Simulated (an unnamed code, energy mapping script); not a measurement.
# CrSBr: energy mapping under PBE+U with a computed U, part 3 of 3

Wanted: the magnetic order of CrSBr, its couplings and an estimate of its ordering temperature, by PBE+U with a computed U.

PBE with U on Cr d by linear response, ortho-atomic projectors; plane waves, U on orthogonalised atomic orbitals unless named otherwise, collinear spin, no spin–orbit coupling.

So far. Step 9 (Run 6 (parallel; cell C, 12 atoms)): The run ends ferromagnetic. For each magnetic atom its energy differs from the parallel run of the first cell by 0.11 meV, an error that one common reference would have brought in. Step 10 (Order 7: compensated +−+−, cell C of 12 atoms): The run ends antiferromagnetic, 37.15 meV a magnetic atom above the parallel order of its cell.

### 11. Uncompensated +++− start in cell C (12 atoms)

Level of this step: PBE with U = 3.99 eV on Cr d, ortho-atomic projectors (unnamed code).

This order reverses 0 of the 2 neighbours at 3.54 Å, 2 of the 4 neighbours at 3.60 Å and 1 of the 2 neighbours at 4.75 Å, counted for an average magnetic atom.

Contents of input.yaml:

```yaml
crystal:
  lattice:
    - [-3.54045614, 0.0, 0.0]
    - [0.0, -9.5109437, 0.0]
    - [0.0, 4.75547185, 8.39404235]
  atoms:
    - { symbol: Cr, position: [0.5, 0.9393717, 0.8787434], spin: 3.0 }
    - { symbol: Cr, position: [0.5, 0.4393717, 0.8787434], spin: 3.0 }
    - { symbol: Cr, position: [0.0, 0.3106283, 0.1212566], spin: 3.0 }
    - { symbol: Cr, position: [0.0, 0.8106283, 0.1212566], spin: -3.0 }
    - { symbol: S, position: [0.5, 0.714750715, 0.92950143] }
    - { symbol: S, position: [0.5, 0.214750715, 0.92950143] }
    - { symbol: S, position: [0.0, 0.535249285, 0.07049857] }
    - { symbol: S, position: [0.0, 0.035249285, 0.07049857] }
    - { symbol: Br, position: [0.0, 0.83297893, 0.66595786] }
    - { symbol: Br, position: [0.0, 0.33297893, 0.66595786] }
    - { symbol: Br, position: [0.5, 0.41702107, 0.33404214] }
    - { symbol: Br, position: [0.5, 0.91702107, 0.33404214] }
magnetization:
  spin_polarized: true
kpoints:
  mp_grid: { grid: [7, 3, 3] }
hamiltonian:
  xc: pbe
  hubbard:
    sites:
      - { species: Cr, l: d, u_eff: 3.99 }
      - { site: 0, l: d, u_eff: 3.99, starting_ns: [{ spin: up, occupation_matrix: cr1_major }, { spin: down, occupation_matrix: cr1_minor }] }
      - { site: 1, l: d, u_eff: 3.99, starting_ns: [{ spin: up, occupation_matrix: cr1_major }, { spin: down, occupation_matrix: cr1_minor }] }
      - { site: 2, l: d, u_eff: 3.99, starting_ns: [{ spin: up, occupation_matrix: cr2_major }, { spin: down, occupation_matrix: cr2_minor }] }
      - { site: 3, l: d, u_eff: 3.99, starting_ns: [{ spin: up, occupation_matrix: cr2_minor }, { spin: down, occupation_matrix: cr2_major }] }
    projectors: ortho-atomic
    occupation_matrices:
      cr1_major:
        matrix:
          - [0.865, 0.0, 0.0, -0.211, 0.0]
          - [0.0, 0.546, 0.0, 0.0, 0.0]
          - [0.0, 0.0, 0.982, 0.0, 0.0]
          - [-0.211, 0.0, 0.0, 0.628, 0.0]
          - [0.0, 0.0, 0.0, 0.0, 0.988]
      cr1_minor:
        matrix:
          - [0.098, 0.0, 0.0, 0.075, 0.0]
          - [0.0, 0.246, 0.0, 0.0, 0.0]
          - [0.0, 0.0, 0.057, 0.0, 0.0]
          - [0.075, 0.0, 0.0, 0.195, 0.0]
          - [0.0, 0.0, 0.0, 0.0, 0.057]
      cr2_major:
        matrix:
          - [0.865, 0.0, 0.0, -0.211, 0.0]
          - [0.0, 0.546, 0.0, 0.0, 0.0]
          - [0.0, 0.0, 0.982, 0.0, 0.0]
          - [-0.211, 0.0, 0.0, 0.628, 0.0]
          - [0.0, 0.0, 0.0, 0.0, 0.988]
      cr2_minor:
        matrix:
          - [0.098, 0.0, 0.0, 0.075, 0.0]
          - [0.0, 0.246, 0.0, 0.0, 0.0]
          - [0.0, 0.0, 0.057, 0.0, 0.0]
          - [0.075, 0.0, 0.0, 0.195, 0.0]
          - [0.0, 0.0, 0.0, 0.0, 0.057]
scf:
  occupations: { method: fermi_dirac, width: 0.05 }
output:
  eigenvalues: true
```

Launch:

```sh
$ dft run input.yaml --threads 4 --pin off --max-ram 14336MiB --backend cpu --events-out ev --progress --plain --runs-dir out
```

Numbers of over 12 decimals in the logs are rounded to 6 here.

What it wrote:

```text
[...]
Crystal: 12 atoms, lattice volume = 282.653 Å³
Basis set: ecut = 420 eV, 5477 PW (Γ)
Bands: 72, of which v1, the nominal top of the filled ones, is band 54 counted from 1 (53 counted from 0)
Symmetry: 4 space group operations
[...]
k-points: 16 of 63 (time reversal used)
[...]
Starting moments: Σ|m| = 12 μB on 4 of 12 sites
[...]
k-point 0 ↑: bands = [... 50 lower, 4.4026, 4.4096, 4.4254, 4.5651, 4.6187, 4.9538, 5.0831, 5.8012, ... 14 higher]
  k-point 1 ↑: bands = [... 50 lower, 4.2015, 4.2627, 4.3665, 4.4253, 4.6466, 4.8887, 4.9832, 5.7688, ... 14 higher]
  k-point 2 ↑: bands = [... 50 lower, 4.1010, 4.2312, 4.3068, 4.6329, 4.6404, 4.7681, 4.8815, 6.2952, ... 14 higher]
  k-point 15 ↓: bands = [... 50 lower, 4.2770, 6.6175, 7.0113, 8.1950, 8.5901, 8.5973, 8.7994, 8.9863, ... 14 higher]
Occupation matrices written to <dir>
[key lines of the parts left out:]
SCF converged after 18 iterations
Magnetization: 6.0000 μB (57.0000 up, 51.0000 down)
Free energy (F): -28251.825190 eV
Fermi energy:    5.371732 eV
```

Elapsed: 35 s, on 4 threads of Arm Neoverse V1, shared host; peak memory 1.1 GiB.

The run ends ferrimagnetic, 34.37 meV a magnetic atom above the parallel order of its cell.

### 12. From energies to couplings

Each energy difference is a sum of couplings weighted by the pairs that the order reverses. A few near shells are fitted to the differences by least squares. Energies are those extrapolated to zero occupation width, not the free energies F.

The orders side by side; each is measured from the parallel order in the same cell and on the same mesh:

```csv
order,atoms,energy (meV a magnetic atom),moments (μB),moments kept as typed,"opposed neighbours at 3.54, 3.60, 4.75 Å"
parallel in cell A,12,0.00,2.98,yes,"0, 0, 0"
compensated +−+− in cell A,12,61.40,2.91,yes,"2, 2, 0"
uncompensated +++− in cell A,12,46.28,2.88 to 2.95,yes,"1, 2, 0"
parallel in cell B,6,0.00,2.98,yes,"0, 0, 0"
compensated +− in cell B,6,62.56,2.92,yes,"0, 4, 0"
parallel in cell C,12,0.00,2.98,yes,"0, 0, 0"
compensated +−+− in cell C,12,37.15,2.97,yes,"0, 2, 2"
uncompensated +++− in cell C,12,34.37,2.95 to 3.00,yes,"0, 2, 1"
```

The Heisenberg fit (each pair counts twice, positive J is ferromagnetic):

```csv
pair,distance (Å),neighbours,J (meV)
Cr–Cr,3.54,2,7.52
Cr–Cr,3.60,4,7.82
Cr–Cr,4.75,2,1.48
```

These orders cannot tell some unfitted shells from fitted ones: the value at 3.54 Å holds J(3.54) + 2 J(5.93), the value at 3.60 Å holds J(3.60) + J(6.16) + J(7.02) and the value at 4.75 Å holds J(4.75) + 2 J(5.93); other unfitted shells add to the values wholly or in part. No temperature is drawn.

### 13. Beside the first set of runs

The first set of orders, under PBE+U (3.5 eV), took 17 min of CPU time summed over its finished orders (seed run apart), these 16 min, beside 15 min for the response run.

```csv
quantity,this set,first set
"J at 3.54 Å, meV",7.52,7.08
"J at 3.60 Å, meV",7.82,7.64
"J at 4.75 Å, meV",1.48,2.16
```

The coupling that led in the first set goes from 7.64 to 7.82 meV.

### 14. Outcome

```yaml
lowest_order_tried: parallel
largest_fitted_value_a_combination_of_shells_cr_cr_at_3p60_a: 7.82 meV
```

What this shows: Of the orders tried, CrSBr prefers parallel moments under PBE+U (3.99 eV, computed). How the layers stack magnetically is not fixed by these couplings. The coupling at 3.60 Å is 1.0 times that of the first set, at 1.8 times the CPU time. The largest fitted value is 7.8 meV, at 3.60 Å. It is a combination of shells that these orders cannot split, so neither its size nor its sign can be laid on that pair alone. The orders also reverse pairs at 5.93, 6.16 and 7.02 Å, which are not fitted, so the fitted values hold their part too. No fitted order reverses the pairs at 7.08 Å, so their coupling is unknown and is set to zero in the model. The 5 differences hold only 3 independent equations for a pair model, so the fit of 3 couplings has none to spare and its small miss tests the pair form alone. In the fitted orders moments change by up to 3.1 % against the parallel run of the same cell, so their size stays put. With a near shell that the orders cannot separate, no temperature is given.

[Logs and program files are shortened in this print: banners, set-up blocks, solver, clock and traceback lines can be left out without a mark of their own.]

[Logs are printed without paths, hosts, clocks, repeated set-up lines and the standing remarks that a program may print on its own settings, such as how far it seeks lower states.]

[Hosts, paths, dates, database ids (printed as entryN), source tags and the programs' standing remarks are cut or masked in the printed files.]

[Where a cell is said to come from a database of computed structures, the database is the Materials Project.]
